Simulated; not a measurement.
# Charge state +1 of V_N (site 1) in Al2GaN3 (Cm)

One charge state (+1) of a vacancy in Al2GaN3 (Cm), run in a cell of 24 host atoms with 1 N taken out.

Main program and level: unnamed code; plane-wave PAW DFT, LDA; relaxation and single points of a defect supercell at fixed charge in a uniform background.

## (1) Set-up

The cell holds 23 atoms: 8 Al, 4 Ga and 11 N. Its edges and angles: a = 6.218 Å, b = 5.903 Å, c = 7.359 Å, α = 104.3°, β = 90.0°, γ = 105.3°. It derives from Al2GaN3 (space group Cm). Nearest the centre at fractional (0.409, 0.637, 0.515): Al2 at 1.89 Å, Al3 at 1.89 Å, Al14 at 1.89 Å, Al1 at 1.90 Å, N9 at 3.06 Å, N11 at 3.06 Å, N23 at 3.06 Å, N10 at 3.08 Å. The cell carries charge +1.

As a file:

```xyz
23
Lattice="0.0000 -6.2183 0.0000 -5.6950 1.5546 -0.0004 1.8810 0.0000 -7.1143" Properties=species:S:1:pos:R:3 pbc="T T T"
Al   -4.3275   -1.5546   -2.7693
Al   -2.9686   -1.5546   -5.5263
Al   -1.7051    0.0000   -3.1628
Al   -0.4033   -1.5546   -0.8039
Ga   -3.0473    0.0000   -0.4098
Ga    0.1088   -1.5546   -5.1355
N    -1.3349    0.0000   -1.3155
N    -3.8839    0.0000   -6.0640
N    -1.3141   -1.5546   -6.4161
N    -0.0231    0.0000   -4.0197
N    -4.4514    0.0000   -1.7274
Al   -4.3275   -4.6637   -2.7693
Al   -2.9686   -4.6637   -5.5263
Al   -1.7051   -3.1091   -3.1628
Al   -0.4033   -4.6637   -0.8039
Ga   -3.0473   -3.1091   -0.4098
Ga    0.1088   -4.6637   -5.1355
N    -1.3349   -3.1091   -1.3155
N    -3.8839   -3.1091   -6.0640
N    -2.6570   -4.6637   -3.6645
N    -1.3141   -4.6637   -6.4161
N    -0.0231   -3.1091   -4.0197
N    -4.4514   -3.1091   -1.7274
```

Screening for the image-charge correction: ε∞ = principal values (4.83, 4.83, 5.02), ε0 = principal values (8.52, 8.52, 9.75), computed on the host (DFPT, PBEsol, on the LDA cell), and a cell off the functional's own equilibrium shifts the ionic part.

The cell's shortest repeat is 5.9 Å.

## (2) Relaxation, LDA

Each atom starts 0.05 Å or so off its site in a random direction. Forces are taken at one point at (¼, ¼, ¼). The cell holds 1 electron fewer than the neutral one, with a uniform background that keeps it neutral on the whole.

Input file qp1.relax/input.yaml:

```yaml
crystal:
  lattice:
    - [0.0, -3.10914157, 0.0]
    - [-5.69501516, 1.55457079, -0.00036907]
    - [1.88096901, 0.0, -7.11426901]
  atoms:
    - { symbol: Al, position: [0.94421596, 0.88843192, 0.38921892] }
    - { symbol: Al, position: [0.88890255, 0.7778051, 0.77675558] }
    - { symbol: Al, position: [0.22311025, 0.4462205, 0.4445414] }
    - { symbol: Al, position: [0.55406818, 0.10813635, 0.11298589] }
    - { symbol: Ga, position: [0.27704601, 0.55409203, 0.05757506] }
    - { symbol: Ga, position: [0.60965298, 0.21930596, 0.72185229] }
    - { symbol: "N", position: [0.14773427, 0.29546855, 0.18489587] }
    - { symbol: "N", position: [0.48174793, 0.96349585, 0.85231722] }
    - { symbol: "N", position: [0.8183308, 0.6366616, 0.51505483] }
    - { symbol: "N", position: [0.76430855, 0.52861709, 0.90184005] }
    - { symbol: "N", position: [0.09533798, 0.19067595, 0.56500342] }
    - { symbol: "N", position: [0.43090955, 0.86181909, 0.24276046] }
  supercell: [2, 1, 1]
  defects: [{ vacancy: 8 }]
total_charge: 1
basis:
  ecutwfc: 420
  xc_grid: 2
hamiltonian:
  xc: lda
  pseudopotentials: { kind: paw, paw: { folder: soft_1 }, xc_functional: pbe }
kpoints:
  mp_grid: { grid: [1, 1, 1], shift: [0.25, 0.25, 0.25] }
scf:
  occupations: { method: fixed }
  max_iter: 60
output:
  forces: true
  charged_corrections:
    epsilon: [[4.98, 0.0, -0.08], [0.0, 4.83, 0.0], [-0.08, 0.0, 4.87]]
    static_epsilon: [[9.47, 0.0, -0.51], [0.0, 8.52, 0.0], [-0.51, 0.0, 8.8]]
relax:
  f_tol: 0.02
  max_steps: 80
  random_displacement: { amplitude: 0.05, seed: 66 }
checkpoint:
  write: "../qp1.relax.run"
  compress: false
  write_wavefunctions: true
  write_every: 100000
```

On the command line:

```console
dft run input.yaml --threads 8 --pin off --max-ram 15073MiB --backend cpu --events-out ev --progress --plain --runs-dir out
```

Numbers of over 12 decimals in the logs are rounded to 6 here.

What it wrote:

```text
[... repeated set-up lines and file paths are left out, and long positions are rounded to six places ...]
Engine: dft, aarch64-unknown-linux-gnu
Pseudopotentials: kind: paw
Pseudopotential: Al, paw, valence charge 3, recommended cutoff 420 eV (normal), soft_1/Al.paw
Pseudopotential: Ga, paw, valence charge 13, recommended cutoff 420 eV (normal), soft_1/Ga.paw
Pseudopotential: N, paw, valence charge 5, recommended cutoff 420 eV (normal), soft_1/N.paw
Functional definition: SPW92
  exchange = slater_x
  correlation = pw_c
Crystal: 23 atoms, lattice volume = 251.943 Å³
Basis set: ecut = 420 eV, 4951 PW (Γ), exchange–correlation on 90×80×100 points (8 copies of the dense FFT grid, shifted against one another)
Bands: 88, of which v1, the nominal top of the filled ones, is band 65 counted from 1 (64 counted from 0)
Symmetry: 1 space group operations
k-points: 1
Non-local potential: Al, projectors of the file, l = 0: 2, l = 1: 2, l = 2: 1
Non-local potential: Ga, projectors of the file, l = 0: 2, l = 1: 2, l = 2: 3, l = 3: 1
Non-local potential: N, projectors of the file, l = 0: 2, l = 1: 2, l = 2: 1
PAW form: soft (Blöchl's): semilocal exchange-correlation on the pseudo side does not see the compensation charge
PAW frozen core: Al, regenerated for the run's functional, and the local potential with it (the file was generated under x = pbe(κ = 0.804, μ = 0.219515), c = pbe(β = 0.066725))
PAW frozen core: Ga, regenerated for the run's functional, and the local potential with it (the file was generated under x = pbe(κ = 0.804, μ = 0.219515), c = pbe(β = 0.066725))
PAW frozen core: N, regenerated for the run's functional, and the local potential with it (the file was generated under x = pbe(κ = 0.804, μ = 0.219515), c = pbe(β = 0.066725))
PAW one-centre angular grid: Al, 110 points (default); XC on 64 Gauss nodes
PAW one-centre angular grid: Ga, 590 points (default); XC on 64 Gauss nodes
PAW one-centre angular grid: N, 110 points (default); XC on 64 Gauss nodes
Initial density: superposition of atomic densities (chi_scale 0.1, normalization cell, long waves kept (reshape's long-wave potential 0.22 eV rms))
Initial wavefunctions: pseudopotential atomic-orbital guess
Functional: x = slater, c = lda
SCF iter   1: F=—  HF=-23094.597954 eV  |F-HF|=—  |Δ(HF+E_count)|=         —  Δρ=1.39e-1  dr2=5.03e1  ethr=3.10e-3  ⟨swp⟩=5.0  Hψ=264  notcnv=0  defer=21
preconditioner: auto → Resta (q_TF=auto, 2.443 Å⁻¹)  ε∞=3.6  [insulator: Δε(μ)=3.561 eV  Ē_g=16.428 eV  n_scr=62 (ndim 8)  ℏωp=26.7 eV  f_vac=0.000  ε∞_Penn≈3.6]
SCF iter   2: F=—  HF=-23079.400766 eV  |F-HF|=—  |Δ(HF+E_count)|=    1.52e1  Δρ=4.91e-2  dr2=4.21e0  ethr=3.10e-3  ⟨swp⟩=3.0  Hψ=170  notcnv=0  defer=20
SCF iter   3: F=—  HF=-23077.857765 eV  |F-HF|=—  |Δ(HF+E_count)|=    1.54e0  Δρ=2.16e-2  dr2=9.93e-1  ethr=3.10e-3  ⟨swp⟩=2.0  Hψ=98  notcnv=0  defer=21
SCF iter   4: F=—  HF=-23077.488916 eV  |F-HF|=—  |Δ(HF+E_count)|=   3.69e-1  Δρ=3.96e-3  dr2=2.86e-2  ethr=7.64e-4  ⟨swp⟩=2.0  Hψ=127  notcnv=0  defer=21
SCF iter   5: F=—  HF=-23077.495780 eV  |F-HF|=—  |Δ(HF+E_count)|=   6.86e-3  Δρ=2.88e-3  dr2=1.85e-2  ethr=2.20e-5  ⟨swp⟩=2.0  Hψ=163  notcnv=0  defer=21
SCF iter   6: F=—  HF=-23077.491846 eV  |F-HF|=—  |Δ(HF+E_count)|=   3.93e-3  Δρ=3.35e-4  dr2=3.08e-4  ethr=1.42e-5  ⟨swp⟩=2.0  Hψ=138  notcnv=0  defer=21
SCF iter   7: F=—  HF=-23077.491891 eV  |F-HF|=—  |Δ(HF+E_count)|=   4.47e-5  Δρ=2.04e-4  dr2=1.00e-4  ethr=2.37e-7  ⟨swp⟩=2.0  Hψ=135  notcnv=0  defer=21
SCF iter   8: F=-23077.491873 eV  HF=-23077.491877 eV  |F-HF|=4.30e-6  |Δ(HF+E_count)|=   1.37e-5  Δρ=6.35e-5  dr2=9.25e-6  ethr=7.69e-9  ⟨swp⟩=3.0  Hψ=292  notcnv=0
SCF 1 converged in 8 iterations: F = -23077.491873 eV  dr2 = 9.25e-6
  greatest PAW one-centre occupation: 0.996 electrons in one spin orbital (limit 2), on the Ga atom at site 5 (counted from 0), in its partial waves of l = 2
relax step   1: F+E_penalty+E_count = -23077.49187284 eV  Δ(F+E_penalty+E_count) = +0.000e0 eV  max|allowed force component| = 1.728e0 eV/Å  Δτ_max = 0.0000 Å  (8 SCF iters, dr2 threshold 1.00e-5 eV, accepted)
[... the SCF cycles and remarks between the steps are left out from here to the last step ...]
relax step   2: F+E_penalty+E_count = -23077.94999822 eV  Δ(F+E_penalty+E_count) = -4.581e-1 eV  max|allowed force component| = 1.166e0 eV/Å  Δτ_max = 0.0873 Å  (6 SCF iters, dr2 threshold 1.00e-4 eV, accepted)
relax step   3: F+E_penalty+E_count = -23078.20147936 eV  Δ(F+E_penalty+E_count) = -2.515e-1 eV  max|allowed force component| = 1.106e-1 eV/Å  Δτ_max = 0.0473 Å  (5 SCF iters, dr2 threshold 8.49e-5 eV, accepted)
relax step   4: F+E_penalty+E_count = -23078.20134884 eV  Δ(F+E_penalty+E_count) = +1.305e-4 eV  max|allowed force component| = 8.444e-2 eV/Å  Δτ_max = 0.0168 Å  (6 SCF iters, dr2 threshold 7.64e-7 eV, rejected (line search))
relax step   5: F+E_penalty+E_count = -23078.20148770 eV  Δ(F+E_penalty+E_count) = -8.346e-6 eV  max|allowed force component| = 1.107e-1 eV/Å  Δτ_max = 0.0000 Å  (7 SCF iters, accepted)
relax step   6: F+E_penalty+E_count = -23078.20132312 eV  Δ(F+E_penalty+E_count) = +1.646e-4 eV  max|allowed force component| = 8.555e-2 eV/Å  Δτ_max = 0.0169 Å  (6 SCF iters, dr2 threshold 7.66e-7 eV, rejected (line search))
relax step   7: F+E_penalty+E_count = -23078.20398619 eV  Δ(F+E_penalty+E_count) = -2.498e-3 eV  max|allowed force component| = 2.843e-2 eV/Å  Δτ_max = 0.0084 Å  (6 SCF iters, accepted)
SCF iter   1: F=—  HF=-23078.204213 eV  |F-HF|=—  |Δ(HF+E_count)|=         —  Δρ=2.97e-4  dr2=1.30e-4  ethr=1.25e-6  ⟨swp⟩=4.0  Hψ=194  notcnv=0  defer=21
SCF iter   2: F=—  HF=-23078.204174 eV  |F-HF|=—  |Δ(HF+E_count)|=   3.85e-5  Δρ=1.50e-4  dr2=3.56e-5  ethr=1.00e-7  ⟨swp⟩=1.0  Hψ=96  notcnv=0  defer=18
SCF iter   3: F=—  HF=-23078.204153 eV  |F-HF|=—  |Δ(HF+E_count)|=   2.12e-5  Δρ=4.09e-5  dr2=3.95e-6  ethr=2.74e-8  ⟨swp⟩=2.0  Hψ=125  notcnv=0  defer=17
SCF iter   4: F=—  HF=-23078.204152 eV  |F-HF|=—  |Δ(HF+E_count)|=   8.75e-7  Δρ=1.09e-5  dr2=2.39e-7  ethr=3.04e-9  ⟨swp⟩=2.0  Hψ=133  notcnv=0  defer=17
SCF iter   5: F=-23078.204152 eV  HF=-23078.204152 eV  |F-HF|=1.61e-8  |Δ(HF+E_count)|=   3.76e-8  Δρ=2.65e-6  dr2=1.85e-8  ethr=7.69e-11  ⟨swp⟩=4.0  Hψ=226  notcnv=0
SCF 8 converged in 5 iterations: F = -23078.204152 eV  dr2 = 1.85e-8
relax step   8: F+E_penalty+E_count = -23078.20415233 eV  Δ(F+E_penalty+E_count) = -1.661e-4 eV  max|allowed force component| = 6.149e-3 eV/Å  Δτ_max = 0.0023 Å  (5 SCF iters, accepted)
NSCF: frozen V_eff on 1 k-points
the band table was solved once a step of the walk had ended and its energy, with any forces and stress, was formed, with the checks that follow a solve (479 applications of the Hamiltonian). They found nothing against the state; [...]
SCF converged after 5 iterations
Free energy (F): -23078.204152 eV
Harris-Foulkes:  -23078.204152 eV  (|F-HF|=1.61e-8)
Internal energy: -23078.204152 eV  (E = F + TS)
E sigma→0 (E₀):  -23078.204152 eV
Fermi energy:    7.973538 eV
--- Per-component energies (eV) ---
  E_band       = 5.661050
  E_kinetic    = 2072.313982
  E_local      = -9944.013557  (includes V_loc(G=0)·N_el)
  E_nonlocal   = 129.312636
  E_hartree    = 5490.687909
  E_xc         = -1200.659418
  E_vxc        = -1289.073217  (∫ρ·V_xc dr)
  E_paw        = -12555.425919  (= ΣΔE_a)
  E_vpaw       = -1944.262973  (= ΣTr[D̂ρ^β])
  E_aug_tail   = 0.008125  (compensation charges beyond the density's cutoff)
  E_ewald      = -7078.668053
  E_core_change = 8.240142  (= ΣΔE_core)
  E_smearing   = -0.000000  (= −TS)
  E_closure    = -0.000000  (closes the sum)
  E_deformation_potential = 17.487969  (in the stress; not in F)
  Σ components = -23078.204152   (vs F -23078.204152, Δ=0.00e0)
--- Forces (eV/Å), atoms counted from 1 ---
  atom   1  Al    -0.00376328    -0.00218706    -0.00257201
  atom   2  Al    -0.00091972     0.00359240    -0.00023416
  atom   3  Al    -0.00131851     0.00061295     0.00074282
  atom   4  Al    -0.00038686     0.00116208     0.00034753
  atom   5  Ga     0.00254097     0.00091384     0.00091311
  atom   6  Ga    -0.00062868     0.00249693     0.00424538
  atom   7  N      0.00052525    -0.00148756    -0.00115470
  atom   8  N     -0.00021424    -0.00263000    -0.00091923
  atom   9  N      0.00016927    -0.00343829     0.00004384
  atom  10  N      0.00107072    -0.00136881    -0.00090217
  atom  11  N     -0.00130731     0.00517501    -0.00033965
  atom  12  Al     0.00157213    -0.00204320    -0.00053612
  atom  13  Al     0.00011742     0.00267399    -0.00007793
  atom  14  Al    -0.00186322     0.00207485    -0.00289822
  atom  15  Al    -0.00193990     0.00021842     0.00134787
  atom  16  Ga     0.00035238     0.00111011     0.00041553
  atom  17  Ga    -0.00105714     0.00305246     0.00027991
  atom  18  N     -0.00020438    -0.00260808     0.00238579
  atom  19  N      0.00156471    -0.00289251    -0.00075635
  atom  20  N     -0.00055349    -0.00154301    -0.00078381
  atom  21  N      0.00088664    -0.00614748     0.00061874
  atom  22  N      0.00378657    -0.00128849     0.00023366
  atom  23  N      0.00157076     0.00458438    -0.00043026
  max |Σ_I F_I| component: 3.29e-5 eV/Å
--- Charged-cell corrections in eV (Makov–Payne, q = +1.000 e, ε = [[9.470, 0.000, -0.510], [0.000, 8.520, 0.000], [-0.510, 0.000, 8.800]]) ---
  F (periodic)     = -23078.204152  (uncorrected; the corrections below are reported, never added to it)
  E_corr1          = +0.359314  (monopole, q²α_M/2ε̄L, of the cell on which ε is isotropic)
  F Makov-Payne    = -23077.844838  (F + E_corr1; no measured alignment; for a localised charge, not one spread in a band: unchecked)
  no potential alignment in this run, which stands beside a crystal: run the host's input off dft write-host-input, and read the two finished runs by dft place-levels (neither reads a slab, a wire or a sheet, whose cell leaves a vacuum)
--- Band table (eV) ---
  k-point 0: bands = ["-7.1413", "-6.9023", "-6.7649", "-6.5585", [... 80 left out ...] "16.6055", "16.7304", "16.8841", "17.1146"]
--- Relaxed structure (8 steps of the walk, 6 accepted, 0 SCFs on fresh bases) ---
  F+E_penalty+E_count = -23078.20415233 eV   max|allowed force component| = 6.149e-3 eV/Å
  atoms:
    - { symbol: Al, position: [0.473450, 0.898976, 0.381372] }
    - { symbol: Al, position: [0.447726, 0.782719, 0.783532] }
    - { symbol: Al, position: [0.102708, 0.441403, 0.440990] }
    - { symbol: Al, position: [0.276712, 0.108594, 0.111867] }
    - { symbol: Ga, position: [0.138844, 0.553876, 0.054449] }
    - { symbol: Ga, position: [0.302982, 0.219066, 0.721181] }
    - { symbol: N, position: [0.074687, 0.297650, 0.183572] }
    - { symbol: N, position: [0.242196, 0.963958, 0.850599] }
    - { symbol: N, position: [0.383743, 0.528376, 0.898901] }
    - { symbol: N, position: [0.048341, 0.193044, 0.563322] }
    - { symbol: N, position: [0.213465, 0.860135, 0.241358] }
    - { symbol: Al, position: [0.972171, 0.890333, 0.387814] }
    - { symbol: Al, position: [0.946010, 0.777441, 0.777288] }
    - { symbol: Al, position: [0.615457, 0.444835, 0.442582] }
    - { symbol: Al, position: [0.777611, 0.109324, 0.111105] }
    - { symbol: Ga, position: [0.639512, 0.552819, 0.055140] }
    - { symbol: Ga, position: [0.806953, 0.221060, 0.721664] }
    - { symbol: N, position: [0.573870, 0.296517, 0.185510] }
    - { symbol: N, position: [0.744735, 0.964810, 0.850851] }
    - { symbol: N, position: [0.909717, 0.640606, 0.514827] }
    - { symbol: N, position: [0.883125, 0.528463, 0.900814] }
    - { symbol: N, position: [0.546534, 0.190743, 0.565123] }
    - { symbol: N, position: [0.713598, 0.860526, 0.241671] }
```

Wall time 4 s (8 threads of Arm Neoverse V2, shared host); peak memory 0.4 GiB.

Step by step:

```csv
step,energy less that of the first step (eV),largest force component (eV/Å)
1,0.0000,1.7279
2,-0.4581,1.1655
3,-0.7096,0.1106
4,-0.7095,0.0844
5,-0.7096,0.1107
6,-0.7095,0.0855
7,-0.7121,0.0284
8,-0.7123,0.0061
```

Relaxation steps 4, 6 were tried and not accepted.

The atoms that moved most (Å, from the sites as typed, ahead of the random displacement, the mean shift of all atoms taken out):

```csv
atom,dx,dy,dz,length
Al1,-0.067,0.009,0.047,0.083
Al2,-0.008,-0.012,-0.057,0.059
Al3,0.028,0.048,0.016,0.058
Al14,0.012,-0.026,0.005,0.029
N19,-0.003,-0.021,0.001,0.021
Al13,0.011,-0.009,-0.013,0.019
N11,0.014,0.011,0.001,0.018
N20,-0.015,0.003,-0.007,0.017
```

Final coordinates:

```xyz
23
Lattice="0.0000 -6.2183 0.0000 -5.6950 1.5546 -0.0004 1.8810 0.0000 -7.1143" Properties=species:S:1:pos:R:3 pbc="T T T"
Al   -4.4023   -1.5465   -2.7135
Al   -2.9838   -1.5673   -5.5745
Al   -1.6843    0.0475   -3.1375
Al   -0.4080   -1.5519   -0.7959
Ga   -3.0519   -0.0023   -0.3876
Ga    0.1089   -1.5435   -5.1308
N    -1.3498   -0.0017   -1.3061
N    -3.8898   -0.0075   -6.0517
N    -1.3183   -1.5648   -6.3952
N    -0.0398   -0.0005   -4.0077
N    -4.4445    0.0098   -1.7174
Al   -4.3410   -4.6611   -2.7593
Al   -2.9655   -4.6740   -5.5301
Al   -1.7009   -3.1356   -3.1488
Al   -0.4136   -4.6655   -0.7905
Ga   -3.0446   -3.1173   -0.3925
Ga    0.0985   -4.6742   -5.1342
N    -1.3397   -3.1075   -1.3199
N    -3.8942   -3.1311   -6.0535
N    -2.6799   -4.6610   -3.6629
N    -1.3152   -4.6700   -6.4088
N    -0.0233   -3.1020   -4.0205
N    -4.4461   -3.0996   -1.7196
```

The largest force component ends at 0.0061 eV/Å, within the tolerance of 0.02 eV/Å. The energy fell by 0.71 eV, counted from the randomly displaced start.

The atoms nearest to the centre after the run:

```csv
atom,distance (Å)
Al14,1.918
Al2,1.938
Al3,1.947
Al1,1.988
N9,3.041
N23,3.061
N10,3.063
N11,3.071
N22,3.075
N8,3.100
N18,3.105
N20,3.107
N7,3.112
N19,3.118
Ga6,3.131
```

[end of part 1 of 2]

[Logs are printed without paths, hosts, clocks, repeated set-up lines and the standing remarks that a program may print on its own settings, such as how far it seeks lower states.]

[Hosts, paths, dates, database ids (printed as entryN), source tags and the programs' standing remarks are cut or masked in the printed files.]

[A defect's name tells the site on which it was built; relaxed atoms can leave that site.]

[For some hosts the program warned that the k-mesh of the response run may be too coarse for force constants and the static dielectric constant; such warnings are not shown here.]
